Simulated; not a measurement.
# What other settings do to the phonons of Be2C (Fm-3m), part 2 of 3

Wanted: the effect of changed and faulty phonon settings on Be2C (Fm-3m).

DFT LDA, scalar-relativistic, plane waves, PAW; PAW set soft_1.

So far, highest frequency on the path or at a solved wavevector (cm⁻¹): step 3 (the dispersion) 990.

The database entry behind the starting cell differs from later determinations by our own check (0.1 to 0.3 % short, probably kX units), so it need not match the best structure at ambient conditions.

**4. Test: a smaller cell**

The change under test: a smaller cell. A smaller cell should stiffen most modes. Against the base run the input also has a 2×2×2 q mesh, its own field response in place of the typed tensors and a cap on SCF iterations.

input.yaml reads:

```yaml
crystal:
  lattice:
    - [0.0, 2.0271543098, 2.0271543098]
    - [2.0271543098, 0.0, 2.0271543098]
    - [2.0271543098, 2.0271543098, 0.0]
  atoms:
    - { symbol: Be, position: [0.25, 0.25, 0.25] }
    - { symbol: Be, position: [0.75, 0.75, 0.75] }
    - { symbol: C, position: [0.0, 0.0, 0.0] }
kpoints:
  mp_grid: { grid: [12, 12, 12] }
hamiltonian:
  xc: lda
  pseudopotentials: { kind: paw, paw: { folder: soft_1 }, xc_functional: pbe }
scf:
  occupations: { method: fixed }
  max_iter: 100
output:
  eigenvalues: true
phonons:
  method: dfpt
  dielectric: true
  rigid_motions: translations
  qmesh: [2, 2, 2]
  temperatures: { t_max: 1000, t_step: 50 }
  qpath:
    path:
      - [[0.0, 0.0, 0.0], [0.5, 0.0, 0.5], [0.625, 0.25, 0.625]]
      - [[0.375, 0.375, 0.75], [0.0, 0.0, 0.0], [0.5, 0.5, 0.5], [0.5, 0.25, 0.75], [0.5, 0.0, 0.5]]
    npoints: 10
```

Command:

```sh
dft run input.yaml --threads 4 --pin off --max-ram 10240MiB --backend cpu --events-out ev --progress --plain --runs-dir out
```

Numbers of over 12 decimals in the logs are rounded to 6 here.

Log:

```text
[...]
Crystal: 3 atoms, lattice volume = 16.661 Å³
Basis set: ecut = 420 eV, 331 PW (Γ), exchange–correlation on 40×40×40 points (8 copies of the dense FFT grid, shifted against one another)
Bands: 8, of which v1, the nominal top of the filled ones, is band 4 counted from 1 (3 counted from 0)
Symmetry: 48 space group operations
k-points: 280 of 1728 (irreducible under 4 space group operations, time reversal used)
[...]
SCF iter   1: F=—  HF=-420.972904 eV  |F-HF|=—  |Δ(HF+E_count)|=         —  Δρ=1.20e-1  dr2=2.83e0  ethr=3.10e-3  ⟨swp⟩=4.9  Hψ=14939  notcnv=0  defer=220
[...]
SCF iter   8: F=-420.026029 eV  HF=-420.026029 eV  |F-HF|=3.41e-13  |Δ(HF+E_count)|=  1.05e-10  Δρ=1.03e-7  dr2=1.47e-12  ethr=1.25e-12  ⟨swp⟩=6.2  Hψ=9927  notcnv=0
SCF 1 converged in 8 iterations: F = -420.026029 eV  dr2 = 1.47e-12
[...]
Bands: 5, of which v1, the nominal top of the filled ones, is band 4 counted from 1 (3 counted from 0)
k-points: 182 of 1728 (irreducible under 12 space group operations)
[...]
Eigensolver: Dense (182 Hₖ)
SCF iter   1: F=—  HF=-420.026840 eV  |F-HF|=—  |Δ(HF+E_count)|=         —  Δρ=2.54e-4  dr2=1.40e-6  ethr=1.00e-1
[...]
SCF iter   3: F=-420.026841 eV  HF=-420.026841 eV  |F-HF|=3.65e-8  |Δ(HF+E_count)|=   3.05e-7  Δρ=2.42e-5  dr2=5.49e-8  ethr=4.22e-9
SCF 1 converged in 3 iterations: F = -420.026841 eV  dr2 = 5.49e-8
[...]
SCF converged after 8 iterations
Free energy (F): -420.026029 eV
[...]
Internal energy: -420.026029 eV  (E = F + TS)
E sigma→0 (E₀):  -420.026029 eV
Fermi energy:    11.813740 eV
[...]
--- Band table (eV; the first three rows and the last of 280) ---
[...]
ASR residual: 1.234e-5 → 0.000e0 eV/Å²; symmetrization residual: 6.570e-8 eV/Å²
  ASR residual per site (eV/Å²): 1.23e-5 1.23e-5 6.75e-6
  Γ frequencies (cm⁻¹): 0.00 0.00 0.00 862.25 862.25 862.25 862.48 862.48 862.48
  ε∞ (high-frequency dielectric tensor):
        6.561040     0.000000    -0.000000
        0.000000     6.561040    -0.000000
       -0.000000    -0.000000     6.561040
  ε⁰ (static dielectric tensor: ions relaxed, cell fixed):
       11.214944     0.000000    -0.000000
        0.000000    11.214944     0.000000
       -0.000000     0.000000    11.214944
  ε⁰ − ε∞ (ionic part):
        4.653903     0.000000    -0.000000
        0.000000     4.653903     0.000000
       -0.000000     0.000000     4.653903
[...]
Born effective charges Z* (e; rows j = field, columns β = displacement):
    site 0:
         1.45334   -0.00000   -0.00000
         0.00000    1.45334    0.00000
        -0.00000   -0.00000    1.45334
    site 1:
         1.45334   -0.00000    0.00000
         0.00000    1.45334   -0.00000
        -0.00000    0.00000    1.45334
    site 2:
        -2.90667    0.00000   -0.00000
        -0.00000   -2.90667    0.00000
         0.00000   -0.00000   -2.90667
  Z* charge neutrality: 7.725e-4 e pre-enforcement
  solved inside a basis spanned on kpoints, on 12×12×12 k-points, its susceptibility summed on 18×18×18: ε∞ is read to err by 1.8e-2, Z* by 9.6e-3 e (field_mesh: kpoints solves on kpoints); Z* is corrected for what the basis lacks
  optical modes at Γ without the LO–TO term, one row a degenerate level:
      ω (cm⁻¹)  modes    IR ((D/Å)²/amu)
        862.25      3             0.0000
        862.48      3            81.1279
  optical modes at Γ + LO–TO along q̂ = [1.0000, 0.0000, 0.0000]:
      ω (cm⁻¹)  modes    IR ((D/Å)²/amu)
        862.25      3             0.0000
        862.48      2            54.0852
       1127.62      1            27.0426
  optical modes at Γ + LO–TO along q̂ = [0.0000, 1.0000, 0.0000]:
      ω (cm⁻¹)  modes    IR ((D/Å)²/amu)
        862.25      3             0.0000
        862.48      2            54.0852
       1127.62      1            27.0426
  optical modes at Γ + LO–TO along q̂ = [0.0000, 0.0000, 1.0000]:
      ω (cm⁻¹)  modes    IR ((D/Å)²/amu)
        862.25      3             0.0000
        862.48      2            54.0852
       1127.62      1            27.0426
--- Phonons (arbitrary-q DFPT): 3 irreducible q on the 2×2×2 mesh ---
[...]
interpolated dispersion: 63 rows × 9 modes
[...]
```

The job ended after 11 s (4 threads of Intel Xeon Platinum 8488C (Sapphire Rapids), shared host; peak memory 0.65 GiB; 38 s of CPU time).

The run finished. A setting was moved off its sound value on purpose, so it serves as a test and not as the result.

The fault put into the input: a cell 5 % too short on each side.

**5. Test: a typed displacement of 0.08 Å**

The change under test: a typed displacement of 0.08 Å. A short step drowns in force noise and a long one picks up anharmonic terms. Against the base run the input also has finite displacements, to which this key belongs, in place of linear response, in a 2×2×2 supercell and no typed dielectric and Born tensors.

input.yaml, the sections that differ from step 4:

```yaml
crystal:
  lattice:
    - [0.0, 2.1338466419, 2.1338466419]
    - [2.1338466419, 0.0, 2.1338466419]
    - [2.1338466419, 2.1338466419, 0.0]
  atoms:
    - { symbol: Be, position: [0.25, 0.25, 0.25] }
    - { symbol: Be, position: [0.75, 0.75, 0.75] }
    - { symbol: C, position: [0.0, 0.0, 0.0] }
scf:
  occupations: { method: fixed }
phonons:
  method: fd
  supercell: [2, 2, 2]
  temperatures: { t_max: 1000, t_step: 50 }
  qpath:
    path:
      - [[0.0, 0.0, 0.0], [0.5, 0.0, 0.5], [0.625, 0.25, 0.625]]
      - [[0.375, 0.375, 0.75], [0.0, 0.0, 0.0], [0.5, 0.5, 0.5], [0.5, 0.25, 0.75], [0.5, 0.0, 0.5]]
    npoints: 10
  amplitude: 0.08
# kpoints, hamiltonian, output: as in step 4
```

Log:

```text
[...]
Crystal: 24 atoms, lattice volume = 155.457 Å³
Basis set: ecut = 420 eV, 3071 PW (Γ)
Bands: 56, of which v1, the nominal top of the filled ones, is band 32 counted from 1 (31 counted from 0)
Symmetry: 384 space group operations
k-points: 16 of 216
[...]
SCF iter   1: F=—  HF=-3362.896747 eV  |F-HF|=—  |Δ(HF+E_count)|=         —  Δρ=9.30e-8  dr2=3.86e-12  ethr=1.56e-11  ⟨swp⟩=3.0  Hψ=2103  notcnv=0
[...]
SCF iter   2: F=-3362.896747 eV  HF=-3362.896747 eV  |F-HF|=0.00e0  |Δ(HF+E_count)|=  9.09e-13  Δρ=4.93e-8  dr2=1.12e-12  ethr=1.00e-12  ⟨swp⟩=2.0  Hψ=1347  notcnv=0
SCF 1 converged in 2 iterations: F = -3362.896747 eV  dr2 = 1.12e-12
[...]
Crystal: 3 atoms, lattice volume = 19.432 Å³
Basis set: ecut = 420 eV, 339 PW (Γ), exchange–correlation on 48×48×48 points (8 copies of the dense FFT grid, shifted against one another)
Bands: 8, of which v1, the nominal top of the filled ones, is band 4 counted from 1 (3 counted from 0)
Symmetry: 48 space group operations
k-points: 163 of 1728 (irreducible under 8 space group operations, time reversal used)
[...]
iter 1 solved again at ethr=1.61e-8 eV; its pass at ethr=3.10e-3 eV (dr2=1.28e-6 eV) is discarded
SCF iter   1: F=—  HF=-420.362094 eV  |F-HF|=—  |Δ(HF+E_count)|=         —  Δρ=2.46e-7  dr2=8.99e-12  ethr=1.61e-8  ⟨swp⟩=2.9  Hψ=12452  notcnv=0  defer=315
eigensolver tolerance schedule: the retry pair's looser diagonalisation over-reported the residual by 142873.20 of it (diagonalisation noise at 2.85 of the residual, at the tolerance the schedule requests for it); recorded, not acted on — ethr = c·dr2/N_el stays at c = 1.0e-1
[...]
SCF iter   2: F=-420.362094 eV  HF=-420.362094 eV  |F-HF|=7.22e-12  |Δ(HF+E_count)|=  4.47e-10  Δρ=2.28e-7  dr2=9.51e-12  ethr=1.00e-12  ⟨swp⟩=5.5  Hψ=5670  notcnv=0
SCF 2 converged in 2 iterations: F = -420.362094 eV  dr2 = 9.51e-12
[...]
Symmetry: 8 space group operations
k-points: 30 of 216 (time reversal used)
[...]
SCF iter   8: F=-3362.834055 eV  HF=-3362.834055 eV  |F-HF|=8.64e-12  |Δ(HF+E_count)|=  2.52e-10  Δρ=1.49e-7  dr2=3.25e-11  ethr=1.00e-12  ⟨swp⟩=3.0  Hψ=5277  notcnv=0
SCF 3 converged in 8 iterations: F = -3362.834055 eV  dr2 = 3.25e-11
[...]
Symmetry: 6 space group operations
k-points: 32 of 216 (time reversal used)
[...]
SCF iter   8: F=-3362.854472 eV  HF=-3362.854472 eV  |F-HF|=4.09e-12  |Δ(HF+E_count)|=  1.00e-10  Δρ=9.25e-8  dr2=1.39e-11  ethr=1.00e-12  ⟨swp⟩=4.0  Hψ=4799  notcnv=0
SCF 4 converged in 8 iterations: F = -3362.854472 eV  dr2 = 1.39e-11
[...]
SCF iter   7: F=-3362.849389 eV  HF=-3362.849389 eV  |F-HF|=1.55e-11  |Δ(HF+E_count)|=  3.68e-11  Δρ=1.42e-7  dr2=2.96e-11  ethr=1.00e-12  ⟨swp⟩=4.0  Hψ=4934  notcnv=0
SCF 5 converged in 7 iterations: F = -3362.849389 eV  dr2 = 2.96e-11
[...]
the harmonic batch is solved at displacements of 0.04 Å and a dr2 threshold of 1.0e-9 eV too, to whose constants those of the typed 0.08 Å and 1.0e-9 eV are held (scf.occupations.method, Limitations)
SCF iter   1: F=—  HF=-3362.896747 eV  |F-HF|=—  |Δ(HF+E_count)|=         —  Δρ=9.30e-8  dr2=3.86e-12  ethr=1.56e-11  ⟨swp⟩=3.0  Hψ=2103  notcnv=0
SCF iter   2: F=-3362.896747 eV  HF=-3362.896747 eV  |F-HF|=0.00e0  |Δ(HF+E_count)|=  9.09e-13  Δρ=4.93e-8  dr2=1.12e-12  ethr=1.00e-12  ⟨swp⟩=2.0  Hψ=1347  notcnv=0
SCF 6 converged in 2 iterations: F = -3362.896747 eV  dr2 = 1.12e-12
[...]
SCF iter   8: F=-3362.881052 eV  HF=-3362.881052 eV  |F-HF|=3.18e-12  |Δ(HF+E_count)|=  6.50e-11  Δρ=7.45e-8  dr2=8.78e-12  ethr=1.00e-12  ⟨swp⟩=4.2  Hψ=4400  notcnv=0
SCF 7 converged in 8 iterations: F = -3362.881052 eV  dr2 = 8.78e-12
[...]
SCF iter   8: F=-3362.885885 eV  HF=-3362.885885 eV  |F-HF|=4.55e-13  |Δ(HF+E_count)|=  2.09e-11  Δρ=4.91e-8  dr2=3.67e-12  ethr=1.00e-12  ⟨swp⟩=4.1  Hψ=4303  notcnv=0
SCF 8 converged in 8 iterations: F = -3362.885885 eV  dr2 = 3.67e-12
[...]
SCF iter   8: F=-3362.885253 eV  HF=-3362.885253 eV  |F-HF|=0.00e0  |Δ(HF+E_count)|=  1.46e-11  Δρ=4.85e-8  dr2=3.35e-12  ethr=1.00e-12  ⟨swp⟩=4.1  Hψ=4220  notcnv=0
SCF 9 converged in 8 iterations: F = -3362.885253 eV  dr2 = 3.35e-12
WARN: the harmonic batch is taken at displacements of 0.04 Å and a dr2 threshold of 1.0e-9 eV from here on, in place of the typed 0.08 Å and 1.0e-9 eV, a step that its levels, its solves or its constants may not bear out (scf.occupations.method, Limitations); of what is allowed (1 % of a squared frequency or a pattern's product, and what the solves leave) the two part by 0.54
SCF converged after 2 iterations
Free energy (F): -3362.896747 eV
[...]
Internal energy: -3362.896747 eV  (E = F + TS)
E sigma→0 (E₀):  -3362.896747 eV
Fermi energy:    9.864820 eV
[...]
--- Band table (eV; the first three rows and the last of 16) ---
  k-point 0: bands = [... 28 lower, 7.9537, 9.8648, 9.8648, 9.8648, 11.0720, 11.0720, 11.0720, 13.9771, ... 20 higher]
  k-point 1: bands = [... 28 lower, 8.0307, 8.8601, 9.6306, 9.6306, 11.5873, 11.5873, 11.5873, 14.3132, ... 20 higher]
  k-point 2: bands = [... 28 lower, 8.2621, 8.2621, 9.1357, 9.1357, 12.6866, 12.6866, 12.6866, 14.4176, ... 20 higher]
  k-point 15: bands = [... 28 lower, 7.5989, 7.5989, 7.9927, 7.9927, 14.7282, 14.7282, 15.0484, 15.0484, ... 20 higher]
--- Phonons: 3 displaced members + reference (amplitude 0.04 Å, Σ member SCF iterations 24) ---
  symmetry images taken by strict's conditions (phonons.symmetry_images: auto; settled by a core's charge or kinetic-energy density on sites where symmetry forbids the force that would show it, while other sites can bear one)
  ASR residual: 3.675e-2 → 0.000e0 eV/Å²; symmetrization residual: 4.499e-3 eV/Å²
  largest component of a force at the reference: 4.5e-17 eV/Å
  ASR residual per site (eV/Å²): 1.83e-2 1.83e-2 3.68e-2
  Γ frequencies (cm⁻¹): 0.00 0.00 0.00 675.54 675.54 675.54 722.21 722.21 722.21
  Unit cell's response to a homogeneous field, on a k mesh of 12×12×12: 1 representative field direction (Σ response iterations 6)
  ε∞ (high-frequency dielectric tensor):
        6.832549    -0.000000     0.000000
        0.000000     6.832549    -0.000000
        0.000000     0.000000     6.832549
  ε⁰ (static dielectric tensor): not given — the deck does not say what the cell's rigid motions are, and on a molecule in a box or a wire the rigid rotations would enter the sum over the modes at Γ. For a crystal or a slab, whose only rigid motions are the translations, set phonons.rigid_motions: translations.
  Born effective charges Z* (e; rows j = field, columns β = displacement):
    site 0:
         1.52016    0.00000    0.00000
        -0.00000    1.52016    0.00000
         0.00000    0.00000    1.52016
    site 1:
         1.52016    0.00000    0.00000
        -0.00000    1.52016    0.00000
         0.00000    0.00000    1.52016
    site 2:
        -3.04032   -0.00000   -0.00000
         0.00000   -3.04032   -0.00000
         0.00000   -0.00000   -3.04032
  Z* charge neutrality: 6.491e-6 e pre-enforcement
  k-mesh period / interband length: 36.2 Å / 2.16 Å = 16.73 at k = (0.0000, 0.0000, 0.0000), direct gap 4.112 eV — 14 or more, which is no proof of convergence
  optical modes at Γ without the LO–TO term, one row a degenerate level:
      ω (cm⁻¹)  modes    IR ((D/Å)²/amu)
        675.54      3            88.7597
        722.21      3             0.0000
  optical modes at Γ + LO–TO along q̂ = [1.0000, 0.0000, 0.0000]:
      ω (cm⁻¹)  modes    IR ((D/Å)²/amu)
        675.54      2            59.1732
        722.21      3             0.0000
        965.22      1            29.5866
  optical modes at Γ + LO–TO along q̂ = [0.0000, 1.0000, 0.0000]:
      ω (cm⁻¹)  modes    IR ((D/Å)²/amu)
        675.54      2            59.1732
        722.21      3             0.0000
        965.22      1            29.5866
  optical modes at Γ + LO–TO along q̂ = [0.0000, 0.0000, 1.0000]:
      ω (cm⁻¹)  modes    IR ((D/Å)²/amu)
        675.54      2            59.1732
        722.21      3             0.0000
        965.22      1            29.5866
[...]
```

It took 25 s on 4 threads; peak memory 0.81 GiB.

This step gave:

```yaml
atoms_in_the_supercell: 24
sum_rule_residual_before_enforcement: 0.03675 eV/Å²
miss_of_the_charge_sum_rule: 6.49e-6 e
highest_frequency_on_the_path_or_at_a_solved_wavevector: 978.2 cm⁻¹
mean_frequency: 639 cm⁻¹
highest_optical_mode_at_the_zone_centre_no_lo_to_term: 722.2 cm⁻¹
lowest_optical_zone_centre_mode: 675.5 cm⁻¹
mean_high_frequency_dielectric_constant: 6.832
top_of_the_zone_centre_spectrum_with_the_field: 965.2 cm⁻¹
```

Without the LO-TO term. Patterns of degenerate modes are one choice out of their space. The modes at Γ (shares of kinetic energy by element, %):

| mode | frequency (cm⁻¹) | symmetry | Be % | C % |
| --- | --- | --- | --- | --- |
| 1 | 0.0 | acoustic | 60 | 40 |
| 2 | 0.0 | acoustic | 60 | 40 |
| 3 | 0.0 | acoustic | 60 | 40 |
| 4 | 675.5 | T1u | 40 | 60 |
| 5 | 675.5 | T1u | 40 | 60 |
| 6 | 675.5 | T1u | 40 | 60 |
| 7 | 722.2 | T2g | 100 | 0 |
| 8 | 722.2 | T2g | 100 | 0 |
| 9 | 722.2 | T2g | 100 | 0 |

With finite displacements and a typed displacement of 0.08 Å in place of linear response, the modes at Γ move by up to 0.6 cm⁻¹. The program judged the typed step too long and went on with 0.04 Å, as its log says.

**6. Test: Gaussian smearing 0.3 eV**

The change under test: Gaussian smearing 0.3 eV. Smearing changes how the states near the Fermi level or the gap screen a displacement. Against the base run the input also has a 2×2×2 q mesh and no typed dielectric and Born tensors.

input.yaml: that of step 5 with these lines changed.

```diff
@@ -15,3 +15,3 @@
 scf:
-  occupations: { method: fixed }
+  occupations: { method: gaussian, width: 0.3 }
 output:
@@ -19,4 +19,4 @@
 phonons:
-  method: fd
-  supercell: [2, 2, 2]
+  method: dfpt
+  qmesh: [2, 2, 2]
   temperatures: { t_max: 1000, t_step: 50 }
@@ -27,2 +27 @@
     npoints: 10
-  amplitude: 0.08
```

Log:

```text
[...]
Crystal: 3 atoms, lattice volume = 19.432 Å³
Basis set: ecut = 420 eV, 339 PW (Γ), exchange–correlation on 48×48×48 points (8 copies of the dense FFT grid, shifted against one another)
Bands: 8, of which v1, the nominal top of the filled ones, is band 4 counted from 1 (3 counted from 0)
Symmetry: 48 space group operations
k-points: 72 of 1728
[...]
SCF iter   1: F=—  HF=-421.127048 eV  |F-HF|=—  |Δ(HF+E_count)|=         —  Δρ=9.77e-2  dr2=2.41e0  ethr=3.10e-3  ⟨swp⟩=5.0  Hψ=3975  notcnv=0
[...]
SCF iter   8: F=-420.362095 eV  HF=-420.362095 eV  |F-HF|=1.14e-13  |Δ(HF+E_count)|=  5.68e-12  Δρ=6.57e-8  dr2=2.36e-13  ethr=1.00e-12  ⟨swp⟩=5.1  Hψ=1990  notcnv=0
SCF 1 converged in 8 iterations: F = -420.362095 eV  dr2 = 2.36e-13
[...]
SCF iter   3: F=-420.362095 eV  HF=-420.362095 eV  |F-HF|=8.53e-13  |Δ(HF+E_count)|=  1.42e-12  Δρ=7.48e-8  dr2=9.62e-13  ethr=1.00e-12  ⟨swp⟩=1.0  Hψ=1441  notcnv=0
SCF 2 converged in 3 iterations: F = -420.362095 eV  dr2 = 9.62e-13
k-points: 163 of 1728 (irreducible under 8 space group operations, time reversal used)
[...]
SCF iter   2: F=-420.362094 eV  HF=-420.362094 eV  |F-HF|=2.27e-11  |Δ(HF+E_count)|=  6.09e-10  Δρ=4.84e-7  dr2=3.79e-11  ethr=1.25e-12  ⟨swp⟩=3.7  Hψ=6595  notcnv=0
SCF 3 converged in 2 iterations: F = -420.362094 eV  dr2 = 3.79e-11
[...]
SCF converged after 8 iterations
Free energy (F): -420.362095 eV
[...]
Internal energy: -420.362083 eV  (E = F + TS)
E sigma→0 (E₀):  -420.362089 eV
Entropy (-TS):   -0.000012 eV (-0.004 meV/atom)
Fermi energy:    10.478937 eV
[...]
--- Band table (eV; the first three rows and the last of 72) ---
[...]
ASR residual: 3.840e-5 → 0.000e0 eV/Å²; symmetrization residual: 9.331e-8 eV/Å²
  ASR residual per site (eV/Å²): 2.24e-7 2.24e-7 3.84e-5
  Γ frequencies (cm⁻¹): 0.00 0.00 0.00 674.95 674.95 674.95 722.26 722.26 722.26
[...]
ε∞ (high-frequency dielectric tensor):
        6.832551    -0.000000     0.000000
        0.000000     6.832551    -0.000000
        0.000000     0.000000     6.832551
[...]
Born effective charges Z* (e; rows j = field, columns β = displacement):
    site 0:
         1.52016    0.00000   -0.00000
        -0.00000    1.52016    0.00000
         0.00000    0.00000    1.52016
    site 1:
         1.52016    0.00000   -0.00000
        -0.00000    1.52016    0.00000
         0.00000    0.00000    1.52016
    site 2:
        -3.04032   -0.00000    0.00000
         0.00000   -3.04032   -0.00000
        -0.00000   -0.00000   -3.04032
  Z* charge neutrality: 6.200e-6 e pre-enforcement
[...]
optical modes at Γ without the LO–TO term, one row a degenerate level:
      ω (cm⁻¹)  modes    IR ((D/Å)²/amu)
        674.95      3            88.7597
        722.26      3             0.0000
  optical modes at Γ + LO–TO along q̂ = [1.0000, 0.0000, 0.0000]:
      ω (cm⁻¹)  modes    IR ((D/Å)²/amu)
        674.95      2            59.1731
        722.26      3             0.0000
        964.80      1            29.5866
  optical modes at Γ + LO–TO along q̂ = [0.0000, 1.0000, 0.0000]:
      ω (cm⁻¹)  modes    IR ((D/Å)²/amu)
        674.95      2            59.1731
        722.26      3             0.0000
        964.80      1            29.5866
  optical modes at Γ + LO–TO along q̂ = [0.0000, 0.0000, 1.0000]:
      ω (cm⁻¹)  modes    IR ((D/Å)²/amu)
        674.95      2            59.1731
        722.26      3             0.0000
        964.80      1            29.5866
--- Phonons (arbitrary-q DFPT): 3 irreducible q on the 2×2×2 mesh ---
[...]
interpolated dispersion: 63 rows × 9 modes
[...]
```

Elapsed: 11 s, on 4 threads; peak memory 0.62 GiB; 36 s of CPU time.

This step gave:

```yaml
sum_rule_residual_before_enforcement: 3.84e-5 eV/Å²
miss_of_the_charge_sum_rule: 6.20e-6 e
highest_frequency_on_the_path_or_at_a_solved_wavevector: 978.0 cm⁻¹
mean_frequency: 638.9 cm⁻¹
highest_optical_mode_at_the_zone_centre_no_lo_to_term: 722.3 cm⁻¹
lowest_optical_zone_centre_mode: 675.0 cm⁻¹
mean_high_frequency_dielectric_constant: 6.833
top_of_the_zone_centre_spectrum_with_the_field: 964.8 cm⁻¹
lowest_mode_on_the_q_mesh_acoustic_modes_at_gamma_apart: 427.4 cm⁻¹
```

Frequencies (cm⁻¹) solved at each irreducible wavevector; negative means imaginary. Frequencies by wavevector, by row:

| q in reciprocal lattice units | star | mode 1 | mode 2 | mode 3 | mode 4 | mode 5 | mode 6 | mode 7 | mode 8 | mode 9 |
| --- | --- | --- | --- | --- | --- | --- | --- | --- | --- | --- |
| 0 0 0 | 1 | 0 | 0 | 0 | 675 | 675 | 675 | 722.3 | 722.3 | 722.3 |
| 0 0 -0.5 | 4 | 431.8 | 431.8 | 627.4 | 627.4 | 652.8 | 701.6 | 701.6 | 817.5 | 821.5 |
| 0 -0.5 -0.5 | 3 | 427.4 | 427.4 | 446.7 | 627.5 | 627.5 | 756.7 | 756.7 | 803.2 | 978 |

Without the LO-TO term. Patterns of degenerate modes are one choice out of their space. The modes at Γ (shares of kinetic energy by element, %):

| mode | frequency (cm⁻¹) | symmetry | Be % | C % |
| --- | --- | --- | --- | --- |
| 1 | 0.0 | acoustic | 60 | 40 |
| 2 | 0.0 | acoustic | 60 | 40 |
| 3 | 0.0 | acoustic | 60 | 40 |
| 4 | 675.0 | T1u | 40 | 60 |
| 5 | 675.0 | T1u | 40 | 60 |
| 6 | 675.0 | T1u | 40 | 60 |
| 7 | 722.3 | T2g | 100 | 0 |
| 8 | 722.3 | T2g | 100 | 0 |
| 9 | 722.3 | T2g | 100 | 0 |

With Gaussian smearing 0.3 eV the modes at Γ move by less than 0.1 cm⁻¹.

[end of part 2 of 3]

[Logs are printed without paths, hosts, clocks, repeated set-up lines and the standing remarks that a program may print on its own settings, such as how far it seeks lower states.]

[Hosts, paths, dates, database ids (printed as entryN), source tags and the programs' standing remarks are cut or masked in the printed files.]
